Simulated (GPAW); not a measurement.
Consider Mg2Ge (Fm-3m).

```xyz
3
Lattice="0.0000 3.1890 3.1890 3.1890 0.0000 3.1890 3.1890 3.1890 0.0000" Properties=species:S:1:pos:R:3 pbc="T T T"
Ge    0.0000    0.0000    0.0000
Mg    4.7835    4.7835    4.7835
Mg    1.5945    1.5945    1.5945
```

Absorber: atom 1, with 8 Mg at 2.76 Å (cubic, site symmetry m-3m). Method: GPAW, revPBE, excited-electron core hole (neutral cell), 18-atom cell with 7.8 Å between holes, 4×4×4 k points, dipole transitions, Gaussian full width 1.96 eV up to 4 eV, rising linearly to 3.5 eV at 25 eV.

The database entry behind the starting cell differs from later determinations by our own check (0.1 to 0.3 % short, probably kX units), so it need not match the best structure at ambient conditions.

Q: Predict the near-edge structure at the Ge K edge.

Main maxima up to 30 eV above the zero (height): 5.8 eV (1.28), 18.6 eV (1.13) and 29.4 eV (0.66). A K edge sees empty p states on the absorber. 

The Ge K spectrum (energy from the lowest empty level; intensity scaled to a mean of 1 over the first 20 eV):

| E (eV) | intensity |
| --- | --- |
| -2.0 | 0.00 |
| -1.4 | 0.01 |
| -0.8 | 0.05 |
| -0.2 | 0.15 |
| 0.4 | 0.33 |
| 1.0 | 0.57 |
| 1.6 | 0.79 |
| 2.2 | 0.97 |
| 2.8 | 1.12 |
| 3.4 | 1.22 |
| 4.0 | 1.25 |
| 4.6 | 1.25 |
| 5.2 | 1.26 |
| 5.8 | 1.28 |
| 6.4 | 1.25 |
| 7.0 | 1.11 |
| 7.6 | 0.89 |
| 8.2 | 0.71 |
| 8.8 | 0.67 |
| 9.4 | 0.76 |
| 10.0 | 0.88 |
| 10.6 | 0.96 |
| 11.2 | 0.98 |
| 11.8 | 0.98 |
| 12.4 | 0.98 |
| 13.0 | 0.98 |
| 13.6 | 0.99 |
| 14.2 | 1.01 |
| 14.8 | 1.04 |
| 15.4 | 1.08 |
| 16.0 | 1.10 |
| 16.6 | 1.10 |
| 17.2 | 1.10 |
| 17.8 | 1.11 |
| 18.4 | 1.13 |
| 19.0 | 1.12 |
| 19.6 | 1.06 |
| 20.2 | 0.95 |
| 20.8 | 0.82 |
| 21.4 | 0.69 |
| 22.0 | 0.59 |
| 22.6 | 0.53 |
| 23.2 | 0.50 |
| 23.8 | 0.50 |
| 24.4 | 0.51 |
| 25.0 | 0.52 |
| 25.6 | 0.53 |
| 26.2 | 0.54 |
| 26.8 | 0.56 |
| 27.4 | 0.58 |
| 28.0 | 0.62 |
| 28.6 | 0.64 |
| 29.2 | 0.66 |
| 29.8 | 0.65 |
| 30.4 | 0.64 |

The script folds with a Gaussian, whereas the core hole's own line is a Lorentzian, so the onset is too steep and the first peak too high. The structure is a published determination, not relaxed.

What the underlying runs cost (GPAW, revPBE, Mg2Ge, cutoff 430 eV), all on 4 MPI ranks of Arm Neoverse V2, shared host:

| run | atoms | k-mesh | spectrum's k-mesh | empty bands | core hole | wall time |
| --- | --- | --- | --- | --- | --- | --- |
| SCF | 3 | 7×7×7 | – | – | – | 5.2 s |
| core-level spectrum | 18 | 4×4×4 | 4×4×4 | 234 | XCH | 10 min |

[Banner, clock and machine lines of the logs are left out without a mark of their own.]

[Logs are printed without paths, hosts, clocks, repeated set-up lines and the standing remarks that a program may print on its own settings, such as how far it seeks lower states.]

[Hosts, paths, dates, database ids (printed as entryN), source tags and the programs' standing remarks are cut or masked in the printed files.]

[Lists of maxima count a maximum above −3 eV only where it reaches 4 % of the highest in the window and stands out from its surroundings by 2 % of it (1.5 % where it reaches 55 %); shoulders and weaker maxima are passed over, and of the rest the first, up to two pre-edge ones and the few strongest are named.]
